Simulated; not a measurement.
# Sc3InN (Pm-3m): phonons and vibrational spectra

Aim: the vibrations of Sc3InN (Pm-3m), their spectra, and whether the structure is stable.

Method: DFT PBEsol, scalar-relativistic, plane waves, PAW; PAW set soft_1.

**1. Set-up**

Symmetry: Pm-3m, No. 221, cubic system. Conventional cell: a = 4.448 Å, b = 4.448 Å, c = 4.448 Å, α = 90.00°, β = 90.00°, γ = 90.00°. Nearest to Sc lie 2 N at 2.22 Å. Nearest to In lie 12 Sc at 3.15 Å. Nearest to N lie 6 Sc at 2.22 Å. Farther neighbours and most contacts between anions are not listed.

Structure file:

```cif
data_structure
_symmetry_space_group_name_H-M 'Pm-3m'
_symmetry_Int_Tables_number 221
_cell_length_a 4.4482
_cell_length_b 4.4482
_cell_length_c 4.4482
_cell_angle_alpha 90.000
_cell_angle_beta 90.000
_cell_angle_gamma 90.000
_cell_volume 88.01
loop_
_atom_site_label
_atom_site_type_symbol
_atom_site_symmetry_multiplicity
_atom_site_Wyckoff_symbol
_atom_site_fract_x
_atom_site_fract_y
_atom_site_fract_z
_atom_site_occupancy
Sc1 Sc 3 c 0.50000 0.50000 0.00000 1
In1 In 1 a 0.00000 0.00000 0.00000 1
N1 N 1 b 0.50000 0.50000 0.50000 1
```

**2. Relaxation**

Harmonic phonons are second derivatives at a point where the forces vanish, and they are wanted at zero stress, so atoms and cell are relaxed first.

Input file input.yaml:

```yaml
crystal:
  lattice:
    - [4.4482, 0.0, 0.0]
    - [0.0, 4.4482, 0.0]
    - [0.0, 0.0, 4.4482]
  atoms:
    - { symbol: Sc, position: [0.5, 0.5, 0.0] }
    - { symbol: Sc, position: [0.0, 0.5, 0.5] }
    - { symbol: Sc, position: [0.5, 0.0, 0.5] }
    - { symbol: In, position: [0.0, 0.0, 0.0] }
    - { symbol: "N", position: [0.5, 0.5, 0.5] }
kpoints:
  mp_grid: { grid: [8, 8, 8] }
hamiltonian:
  xc: pbesol
  pseudopotentials: { kind: paw, paw: { folder: soft_1 }, xc_functional: pbe }
scf:
  occupations: { method: gaussian, width: 0.1 }
output:
  forces: true
  stress: true
  eigenvalues: true
relax:
  adjacent_minimum: "off"
  f_tol: 0.005
  max_steps: 80
  cell: { stress_tol: 0.05 }
```

On the command line:

```
dft run input.yaml --threads 4 --pin off --max-ram 10240MiB --backend cpu --events-out ev --progress --plain --runs-dir out
```

Numbers of over 12 decimals in the logs are rounded to 6 here.

Log:

```text
Engine: dft, aarch64-unknown-linux-gnu
Pseudopotentials: kind: paw
Pseudopotential: Sc, paw, valence charge 11, recommended cutoff 420 eV (normal), soft_1/Sc.paw
Pseudopotential: In, paw, valence charge 13, recommended cutoff 420 eV (normal), soft_1/In.paw
Pseudopotential: N, paw, valence charge 5, recommended cutoff 420 eV (normal), soft_1/N.paw
Functional definition: PBEsol
  exchange = pbesol_x
  correlation = pbesol_c
Crystal: 5 atoms, lattice volume = 88.014 Å³
Basis set: ecut = 420 eV, 1743 PW (Γ), exchange–correlation on 60×60×60 points (8 copies of the dense FFT grid, shifted against one another)
Bands: 31, of which v1, the nominal top of the filled ones, is band 26 counted from 1 (25 counted from 0)
Symmetry: 48 space group operations
Space group: Pm-3m (ITA 221), of the structure as read, at distance tolerance 4.4e-5 Å
k-points: 35 of 512
Non-local potential: Sc, projectors of the file, l = 0: 3, l = 1: 2, l = 2: 3, l = 3: 1
Non-local potential: In, projectors of the file, l = 0: 2, l = 1: 2, l = 2: 2, l = 3: 1
Non-local potential: N, projectors of the file, l = 0: 2, l = 1: 2, l = 2: 1
PAW form: soft (Blöchl's): semilocal exchange-correlation on the pseudo side does not see the compensation charge
PAW frozen core: Sc, regenerated for the run's functional, and the local potential with it (the file was generated under x = pbe(κ = 0.804, μ = 0.219515), c = pbe(β = 0.066725))
PAW frozen core: In, regenerated for the run's functional, and the local potential with it (the file was generated under x = pbe(κ = 0.804, μ = 0.219515), c = pbe(β = 0.066725))
PAW frozen core: N, regenerated for the run's functional, and the local potential with it (the file was generated under x = pbe(κ = 0.804, μ = 0.219515), c = pbe(β = 0.066725))
PAW one-centre angular grid: Sc, 590 points (default); XC on 64 Gauss nodes
PAW one-centre angular grid: In, 590 points (default); XC on 64 Gauss nodes
PAW one-centre angular grid: N, 110 points (default); XC on 64 Gauss nodes
Initial density: superposition of atomic densities (chi_scale 0.1, normalization cell, long waves kept (reshape's long-wave potential 0.01 eV rms))
Initial wavefunctions: pseudopotential atomic-orbital guess
Functional: x = pbesol(κ = 0.804, μ = 0.123457), c = pbesol(β = 0.046)
SCF iter   1: F=—  HF=-12244.402226 eV  |F-HF|=—  |Δ(HF+E_count)|=         —  Δρ=2.84e-2  dr2=7.34e-1  ethr=3.10e-3  ⟨swp⟩=4.7  Hψ=4293  notcnv=0
preconditioner: auto → Kerker (q_TF=auto, 2.491 Å⁻¹)  [metal: Δε(μ)=0.056 eV  Ē_g=8.780 eV  σ=0.100 eV  W_gap=0.29  n_scr=26 (ndim 8)  ℏωp=20.6 eV  f_vac=0.000  D(μ)=2.10/eV (n_scr^D=18)]
SCF iter   2: F=—  HF=-12244.229300 eV  |F-HF|=—  |Δ(HF+E_count)|=   1.73e-1  Δρ=1.60e-2  dr2=1.88e-1  ethr=1.44e-3  ⟨swp⟩=2.0  Hψ=1957  notcnv=0  defer=8
SCF iter   3: F=—  HF=-12244.219640 eV  |F-HF|=—  |Δ(HF+E_count)|=   9.66e-3  Δρ=4.99e-3  dr2=1.65e-2  ethr=3.69e-4  ⟨swp⟩=2.0  Hψ=1668  notcnv=0  defer=11
SCF iter   4: F=—  HF=-12244.218877 eV  |F-HF|=—  |Δ(HF+E_count)|=   7.63e-4  Δρ=6.69e-4  dr2=3.01e-4  ethr=3.23e-5  ⟨swp⟩=2.0  Hψ=1339  notcnv=0  defer=11
SCF iter   5: F=—  HF=-12244.218983 eV  |F-HF|=—  |Δ(HF+E_count)|=   1.05e-4  Δρ=4.07e-4  dr2=1.47e-4  ethr=5.90e-7  ⟨swp⟩=2.0  Hψ=1490  notcnv=0  defer=11
SCF iter   6: F=—  HF=-12244.218954 eV  |F-HF|=—  |Δ(HF+E_count)|=   2.84e-5  Δρ=6.20e-5  dr2=2.47e-6  ethr=2.88e-7  ⟨swp⟩=2.0  Hψ=1429  notcnv=0  defer=11
SCF iter   7: F=—  HF=-12244.218787 eV  |F-HF|=—  |Δ(HF+E_count)|=   1.67e-4  Δρ=1.13e-5  dr2=1.13e-7  ethr=4.84e-9  ⟨swp⟩=2.0  Hψ=1859  notcnv=0  defer=11
SCF iter   8: F=-12244.218787 eV  HF=-12244.218787 eV  |F-HF|=6.44e-10  |Δ(HF+E_count)|=  6.40e-10  Δρ=1.69e-6  dr2=2.40e-9  ethr=1.96e-10  ⟨swp⟩=6.5  Hψ=3640  notcnv=0
SCF 1 converged in 8 iterations: F = -12244.218787 eV  dr2 = 2.40e-9
  greatest PAW one-centre occupation: 0.998 electrons in one spin orbital (limit 2), on the Sc atom at site 0 (counted from 0), in its partial waves of l = 0
relax step   1: F+E_penalty+E_count = -12244.21878748 eV  Δ(F+E_penalty+E_count) = +0.000e0 eV  max|allowed force component| = 2.488e-29 eV/Å  Δτ_max = 0.0000 Å  P = -2.398 GPa  Ω = 88.014 Å³  (8 SCF iters, dr2 threshold 1.00e-7 eV, accepted)
Crystal: 5 atoms, lattice volume = 85.301 Å³
Initial density: handed on by an earlier stage of this run
Initial wavefunctions: those handed on with the density
iter 1 solved again at ethr=2.37e-5 eV; its pass at ethr=3.10e-3 eV (dr2=1.21e-2 eV) is discarded
SCF iter   1: F=—  HF=-12244.234671 eV  |F-HF|=—  |Δ(HF+E_count)|=         —  Δρ=2.92e-3  dr2=1.23e-2  ethr=2.37e-5  ⟨swp⟩=1.0  Hψ=5749  notcnv=0
preconditioner: auto → Kerker (q_TF=auto, 2.504 Å⁻¹)  [metal: Δε(μ)=0.031 eV  Ē_g=9.352 eV  σ=0.100 eV  W_gap=0.17  n_scr=26 (ndim 8)  ℏωp=20.9 eV  f_vac=0.000  D(μ)=2.27/eV (n_scr^D=18)]
SCF iter   2: F=—  HF=-12244.232160 eV  |F-HF|=—  |Δ(HF+E_count)|=   2.51e-3  Δρ=8.14e-4  dr2=1.47e-3  ethr=2.37e-5  ⟨swp⟩=2.0  Hψ=1428  notcnv=0
SCF iter   3: F=—  HF=-12244.231853 eV  |F-HF|=—  |Δ(HF+E_count)|=   3.07e-4  Δρ=4.56e-4  dr2=4.84e-4  ethr=2.88e-6  ⟨swp⟩=2.0  Hψ=1288  notcnv=0
SCF iter   4: F=—  HF=-12244.231530 eV  |F-HF|=—  |Δ(HF+E_count)|=   3.23e-4  Δρ=1.14e-4  dr2=2.34e-5  ethr=9.49e-7  ⟨swp⟩=2.0  Hψ=1345  notcnv=0
SCF iter   5: F=—  HF=-12244.231523 eV  |F-HF|=—  |Δ(HF+E_count)|=   7.20e-6  Δρ=3.22e-5  dr2=9.13e-7  ethr=4.59e-8  ⟨swp⟩=2.0  Hψ=1367  notcnv=0
SCF iter   6: F=-12244.231522 eV  HF=-12244.231522 eV  |F-HF|=1.78e-8  |Δ(HF+E_count)|=   1.24e-7  Δρ=7.83e-6  dr2=4.68e-8  ethr=9.80e-10  ⟨swp⟩=5.3  Hψ=4051  notcnv=0
SCF 2 converged in 6 iterations: F = -12244.231522 eV  dr2 = 4.68e-8
relax step   2: F+E_penalty+E_count = -12244.23152244 eV  Δ(F+E_penalty+E_count) = -1.273e-2 eV  max|allowed force component| = 4.273e-30 eV/Å  Δτ_max = 0.0000 Å  P = +1.118 GPa  Ω = 85.301 Å³  energy of the carried Pulay correction = +1.099e-3 eV  (6 SCF iters, dr2 threshold 5.00e-7 eV, accepted)
Crystal: 5 atoms, lattice volume = 86.145 Å³
iter 1 solved again at ethr=2.50e-6 eV; its pass at ethr=3.10e-3 eV (dr2=1.28e-3 eV) is discarded
SCF iter   1: F=—  HF=-12244.234486 eV  |F-HF|=—  |Δ(HF+E_count)|=         —  Δρ=9.54e-4  dr2=1.33e-3  ethr=2.50e-6  ⟨swp⟩=2.0  Hψ=5333  notcnv=0
preconditioner: auto → Kerker (q_TF=auto, 2.500 Å⁻¹)  [metal: Δε(μ)=0.008 eV  Ē_g=9.358 eV  σ=0.100 eV  W_gap=0.05  n_scr=26 (ndim 8)  ℏωp=20.8 eV  f_vac=0.000  D(μ)=2.39/eV (n_scr^D=18)]
SCF iter   2: F=—  HF=-12244.234220 eV  |F-HF|=—  |Δ(HF+E_count)|=   2.66e-4  Δρ=2.65e-4  dr2=1.55e-4  ethr=2.50e-6  ⟨swp⟩=2.0  Hψ=1419  notcnv=0
SCF iter   3: F=—  HF=-12244.234016 eV  |F-HF|=—  |Δ(HF+E_count)|=   2.04e-4  Δρ=1.48e-4  dr2=5.20e-5  ethr=3.03e-7  ⟨swp⟩=2.0  Hψ=1289  notcnv=0
SCF iter   4: F=—  HF=-12244.234000 eV  |F-HF|=—  |Δ(HF+E_count)|=   1.58e-5  Δρ=3.77e-5  dr2=2.47e-6  ethr=1.02e-7  ⟨swp⟩=2.0  Hψ=1345  notcnv=0
SCF iter   5: F=-12244.234000 eV  HF=-12244.234000 eV  |F-HF|=3.73e-8  |Δ(HF+E_count)|=   7.66e-7  Δρ=1.05e-5  dr2=9.75e-8  ethr=9.80e-10  ⟨swp⟩=5.7  Hψ=4179  notcnv=0
SCF 3 converged in 5 iterations: F = -12244.234000 eV  dr2 = 9.75e-8
relax step   3: F+E_penalty+E_count = -12244.23399952 eV  Δ(F+E_penalty+E_count) = -2.477e-3 eV  max|allowed force component| = 7.100e-30 eV/Å  Δτ_max = 0.0000 Å  P = -0.037 GPa  Ω = 86.145 Å³  energy of the carried Pulay correction = +7.533e-4 eV  (5 SCF iters, dr2 threshold 5.00e-7 eV, accepted)
[...]
relax step   4: F+E_penalty+E_count = -12244.23331826 eV  Δ(F+E_penalty+E_count) = +6.813e-4 eV  max|allowed force component| = 6.692e-30 eV/Å  Δτ_max = 0.0000 Å  P = -0.050 GPa  Ω = 86.145 Å³  stress off target by 5.03e-2 GPa  SCF on the basis re-selected at this cell (its energy is not comparable with the rows above)  (6 SCF iters)
[...]
relax step   5: F+E_penalty+E_count = -12244.23333930 eV  Δ(F+E_penalty+E_count) = -2.104e-5 eV  max|allowed force component| = 1.678e-29 eV/Å  Δτ_max = 0.0000 Å  P = -0.001 GPa  Ω = 86.108 Å³  energy of the carried Pulay correction = +1.512e-5 eV  (4 SCF iters, dr2 threshold 6.32e-9 eV, accepted)
iter 1 solved again at ethr=4.28e-9 eV; its pass at ethr=3.10e-3 eV (dr2=2.18e-6 eV) is discarded
SCF iter   1: F=—  HF=-12244.233484 eV  |F-HF|=—  |Δ(HF+E_count)|=         —  Δρ=4.97e-6  dr2=1.77e-8  ethr=4.28e-9  ⟨swp⟩=4.1  Hψ=7747  notcnv=0
SCF iter   2: F=—  HF=-12244.233305 eV  |F-HF|=—  |Δ(HF+E_count)|=   1.79e-4  Δρ=3.86e-6  dr2=9.11e-9  ethr=3.47e-11  ⟨swp⟩=2.9  Hψ=2069  notcnv=0
SCF iter   3: F=—  HF=-12244.233305 eV  |F-HF|=—  |Δ(HF+E_count)|=  9.60e-10  Δρ=2.14e-6  dr2=2.72e-9  ethr=1.79e-11  ⟨swp⟩=2.0  Hψ=1374  notcnv=0
SCF iter   4: F=—  HF=-12244.233305 eV  |F-HF|=—  |Δ(HF+E_count)|=  4.37e-11  Δρ=6.52e-7  dr2=6.35e-10  ethr=5.33e-12  ⟨swp⟩=2.0  Hψ=1498  notcnv=0
SCF iter   5: F=—  HF=-12244.233305 eV  |F-HF|=—  |Δ(HF+E_count)|=  1.67e-10  Δρ=6.47e-7  dr2=2.00e-10  ethr=1.24e-12  ⟨swp⟩=2.0  Hψ=1296  notcnv=0
SCF iter   6: F=—  HF=-12244.233305 eV  |F-HF|=—  |Δ(HF+E_count)|=  3.27e-11  Δρ=3.84e-7  dr2=6.47e-11  ethr=1.00e-12  ⟨swp⟩=1.0  Hψ=1085  notcnv=0
SCF iter   7: F=-12244.233305 eV  HF=-12244.233305 eV  |F-HF|=7.28e-12  |Δ(HF+E_count)|=  1.46e-11  Δρ=1.71e-7  dr2=1.45e-11  ethr=1.00e-12  ⟨swp⟩=3.5  Hψ=2978  notcnv=0
SCF 6 converged in 7 iterations: F = -12244.233305 eV  dr2 = 1.45e-11
relax step   6: F+E_penalty+E_count = -12244.23330483 eV  Δ(F+E_penalty+E_count) = +3.447e-5 eV  max|allowed force component| = 1.533e-29 eV/Å  Δτ_max = 0.0000 Å  P = -0.001 GPa  Ω = 86.108 Å³  stress off target by 9.58e-4 GPa  SCF on the basis re-selected at this cell (its energy is not comparable with the rows above)  (7 SCF iters)
basis re-selected at this cell: Δ(F+E_penalty+E_count) = +3.447e-5 eV, ΔP = -0.000 GPa vs the last step (what re-selecting the basis moved, of the pressure what is left beyond the Pulay correction that the steps carried, after the strain that the cell walked since its last selection, with what the two solves' SCF thresholds leave and, on support functions, any second-order correction that the steps lacked; it is no m [...]
SCF converged after 7 iterations
Free energy (F): -12244.233305 eV
Harris-Foulkes:  -12244.233305 eV  (|F-HF|=7.28e-12)
Internal energy: -12244.221462 eV  (E = F + TS)
E sigma→0 (E₀):  -12244.227384 eV
Entropy (-TS):   -0.011842 eV (-2.368 meV/atom)
Fermi energy:    12.311449 eV
--- Per-component energies (eV) ---
  E_band       = -388.259327
  E_kinetic    = 977.122867
  E_local      = -3321.349575  (includes V_loc(G=0)·N_el)
  E_nonlocal   = 791.175965
  E_hartree    = 1232.359322
  E_xc         = -460.487674
  E_vxc        = -486.063155  (∫ρ·V_xc dr)
  E_paw        = -7160.941752  (= ΣΔE_a)
  E_vpaw       = -813.865191  (= ΣTr[D̂ρ^β])
  E_aug_tail   = 0.001128  (compensation charges beyond the density's cutoff)
  E_ewald      = -4302.752820
  E_core_change = 0.651078  (= ΣΔE_core)
  E_smearing   = -0.011842  (= −TS)
  E_closure    = 0.000000  (closes the sum)
  Σ components = -12244.233305   (vs F -12244.233305, Δ=0.00e0)
--- Forces (eV/Å), atoms counted from 1 ---
  atom   1  Sc    -0.00000000     0.00000000     0.00000000
  atom   2  Sc     0.00000000    -0.00000000    -0.00000000
  atom   3  Sc     0.00000000     0.00000000     0.00000000
  atom   4  In    -0.00000000     0.00000000    -0.00000000
  atom   5  N     -0.00000000     0.00000000     0.00000000
  max |Σ_I F_I| component: 1.28e-29 eV/Å
--- Stress (GPa, compression-positive) ---
       -0.000958      -0.000000       0.000000
       -0.000000      -0.000958       0.000000
        0.000000       0.000000      -0.000958
  P = ⅓ Tr σ = -0.0010 GPa (-0.010 kbar)
--- Band table (eV; the first three rows and the last of 35) ---
  k-point 0: bands = [... 22 lower, 11.3883, 11.3883, 11.7011, 11.7011, 11.7011, 13.7828, 13.7828, 13.7828, ... 1 higher]
  k-point 1: bands = [... 22 lower, 11.1283, 11.5111, 11.6303, 11.6303, 11.7409, 13.4677, 13.7624, 13.7624, ... 1 higher]
  k-point 2: bands = [... 22 lower, 10.2901, 11.4521, 11.4521, 11.8461, 11.8551, 13.3374, 13.9323, 13.9323, ... 1 higher]
  k-point 34: bands = [... 22 lower, 10.8551, 10.8551, 10.8551, 12.9832, 12.9832, 12.9832, 13.5367, 13.5367, ... 1 higher]
--- Relaxed structure (4 steps of the walk, 4 accepted, 2 SCFs on fresh bases) ---
  F+E_penalty+E_count = -12244.23330483 eV   max|allowed force component| = 1.533e-29 eV/Å   (the final SCF, on the basis selected at the relaxed cell)
  cell:  # Å, volume = 86.1080 Å³
    - [4.415852, 0, 0]
    - [0, 4.415852, 0.0]
    - [0, 0.0, 4.415852]
  atoms:
    - { symbol: Sc, position: [0.5, 0.5, 0] }
    - { symbol: Sc, position: [0, 0.5, 0.5] }
    - { symbol: Sc, position: [0.5, 0, 0.5] }
    - { symbol: In, position: [0, 0, 0] }
    - { symbol: N, position: [0.5, 0.5, 0.5] }
```

It took 7.3 s on 4 threads of Arm Neoverse V2, shared host; peak memory 0.49 GiB.

This run has no spin polarisation although its electron count is odd.

Step by step:

| step | energy less that of the first step (eV) | largest force component (eV/Å) | pressure (GPa) | volume (Å³) |
| --- | --- | --- | --- | --- |
| 1 | 0.0000 | 0.0000 | -2.40 | 88.01 |
| 2 | -0.0127 | 0.0000 | 1.12 | 85.30 |
| 3 | -0.0152 | 0.0000 | -0.04 | 86.15 |
| 4* | -0.0145 | 0.0000 | -0.05 | 86.15 |
| 5 | -0.0146 | 0.0000 | 0.00 | 86.11 |
| 6* | -0.0145 | 0.0000 | 0.00 | 86.11 |

Relaxation steps marked * repeat the geometry before them on a plane-wave basis chosen anew for their cell, so energy and pressure can jump there.

Forces are held to the 48 operations that the run works with; a distortion that breaks them can't arise in this run.

| conventional cell, symmetrised | before | after | change |
| --- | --- | --- | --- |
| a (Å) | 4.448 | 4.416 | -0.7 % |
| b (Å) | 4.448 | 4.416 | -0.7 % |
| c (Å) | 4.448 | 4.416 | -0.7 % |
| volume (Å³/atom) | 17.60 | 17.22 | -2.2 % |

The relaxed structure:

```cif
data_structure
_symmetry_space_group_name_H-M 'P 1'
_symmetry_Int_Tables_number 1
_cell_length_a 4.4159
_cell_length_b 4.4159
_cell_length_c 4.4159
_cell_angle_alpha 90.000
_cell_angle_beta 90.000
_cell_angle_gamma 90.000
_cell_volume 86.11
loop_
_atom_site_label
_atom_site_type_symbol
_atom_site_fract_x
_atom_site_fract_y
_atom_site_fract_z
_atom_site_occupancy
Sc1 Sc 0.50000 0.50000 0.00000 1
Sc2 Sc 0.00000 0.50000 0.50000 1
Sc3 Sc 0.50000 0.00000 0.50000 1
In4 In 0.00000 0.00000 0.00000 1
N5 N 0.50000 0.50000 0.50000 1
```

Numbers from this step:

```yaml
pressure: -9.58e-4 GPa
volume_per_atom: 17.22 Å³
gap_on_the_k_mesh: 0 eV
```

In this step the volume went from 17.60 to 17.22 Å³/atom.

**3. Relaxing to small forces for the phonons**

Phonons need a cell at rest on their own settings, so the relaxation is repeated with tight tolerances on forces and stress, using the mesh and the filling of the phonon run that follows.

input.yaml, as its differences from that of step 2:

```diff
@@ -2,5 +2,5 @@
   lattice:
-    - [4.4482, 0.0, 0.0]
-    - [0.0, 4.4482, 0.0]
-    - [0.0, 0.0, 4.4482]
+    - [4.415851805, 0.0, 0.0]
+    - [0.0, 4.415851805, 0.0]
+    - [0.0, 0.0, 4.415851805]
   atoms:
@@ -17,3 +17,3 @@
 scf:
-  occupations: { method: gaussian, width: 0.1 }
+  occupations: { method: methfessel_paxton, width: 0.2 }
 output:
@@ -22,6 +22,10 @@
   eigenvalues: true
+  write_density: true
+  write_potential: true
+  elf: true
+  volumetric_format: npy
 relax:
   adjacent_minimum: "off"
-  f_tol: 0.005
-  max_steps: 80
-  cell: { stress_tol: 0.05 }
+  f_tol: 0.001
+  max_steps: 60
+  cell: { stress_tol: 0.01 }
```

Log:

```text
[...]
Crystal: 5 atoms, lattice volume = 86.108 Å³
Basis set: ecut = 420 eV, 1743 PW (Γ), exchange–correlation on 60×60×60 points (8 copies of the dense FFT grid, shifted against one another)
Bands: 31, of which v1, the nominal top of the filled ones, is band 26 counted from 1 (25 counted from 0)
Symmetry: 48 space group operations
[...]
k-points: 35 of 512
[...]
--- Relaxed structure (2 steps of the walk, 2 accepted, 1 SCFs on fresh bases) ---
[...]
cell:  # Å, volume = 86.0927 Å³
    - [4.415591, 0, 0.0]
    - [0, 4.415591, 0]
    - [0.0, 0, 4.415591]
  atoms:
    - { symbol: Sc, position: [0.5, 0.5, 0] }
    - { symbol: Sc, position: [0, 0.5, 0.5] }
    - { symbol: Sc, position: [0.5, 0, 0.5] }
    - { symbol: In, position: [0, 0, 0] }
    - { symbol: N, position: [0.5, 0.5, 0.5] }
[key lines of the parts left out:]
SCF converged after 6 iterations
Free energy (F): -12244.227715 eV
Fermi energy:    12.312645 eV
P = ⅓ Tr σ = 0.0059 GPa (0.059 kbar)
```

Wall time 4.2 s (4 threads); peak memory 0.48 GiB.

Little changed from the start: no atom moved by 0.005 Å and no cell edge by 0.1 %.

This step gave:

| Property | Result |
| --- | --- |
| pressure | 0.005910 GPa |

ELF in the ac plane at fractional y = 0.500, with atoms of Sc and N within 0.2 Å of it. It is the smooth field of the valence electrons, not physical close to the nuclei.

Ten even steps from '_' (0.07) to '@' (0.80), each cell a mean:
```
++==::__--##++--##**..__--++
----..__..++######--____::--
____________::--::__________
..______::----==----..____..
##++..__++%%@@@@@@##--__--**
++##++..**@@%%##@@@@--::####
__++**..**@@==..##@@==--##--
--****..**@@**==%%@@--::##++
####--__++@@@@@@@@%%--__++##
--::____--++******++::__..--
____________......__________
::::..____--****++..____..::
++==::__::##**++##++____--==
**++::__--##--__++##..__--++
```
Columns run along a (4.4 Å), rows up along c (4.4 Å). Atoms in or near the plane, at fractional coordinates: Sc at (0.50, 0.00), Sc at (0.00, 0.50), N at (0.50, 0.50).

Valence density in the ac plane at fractional y = 0.500, with atoms of Sc and N within 0.2 Å of it. It is the smooth field of the valence electrons, not physical close to the nuclei.

Ten even steps from '_' (0.1 e/Å³) to '@' (8.3 e/Å³), each cell a mean:
```
__________--##%%++..________
__________..--==::__________
____________________________
____________________________
::..________....__________..
##==..____..::--::______::++
@@##::____..--==--..____==%%
%%++..____..----::..____--##
--::________......______..--
____________________________
____________________________
____________..::..__________
__________::++##==..________
__________--%%@@##::________
```
Columns run along a (4.4 Å), rows up along c (4.4 Å). Atoms in or near the plane, at fractional coordinates: Sc at (0.50, 0.00), Sc at (0.00, 0.50), N at (0.50, 0.50).

Electrostatic potential energy in the ac plane at fractional y = 0.500, with atoms of Sc and N within 0.2 Å of it. With pseudopotentials it is smooth inside the atoms' cores, unlike the true potential.

Ten even steps from '0' (-46 eV) to '9' (15 eV), each cell a mean:
```
99987300157999
99998533468999
99999876789999
78899988999987
45799977899865
02589732489741
01488510278630
01588621378730
24689865799853
67899988999987
89999888899998
99998654578999
99997411258999
99986200047999
```
Columns run along a (4.4 Å; values clipped at the 3rd and 97th percentile), rows up along c (4.4 Å). Atoms in or near the plane, at fractional coordinates: Sc at (0.50, 0.00), Sc at (0.00, 0.50), N at (0.50, 0.50).

The forces vanish by symmetry and the pressure is 0.006 GPa, within the tolerances set. The cell now holds 17.22 Å³/atom.

(Continued in part 2 of 3.)

[Logs are printed without paths, hosts, clocks, repeated set-up lines and the standing remarks that a program may print on its own settings, such as how far it seeks lower states.]

[Hosts, paths, dates, database ids (printed as entryN), source tags and the programs' standing remarks are cut or masked in the printed files.]
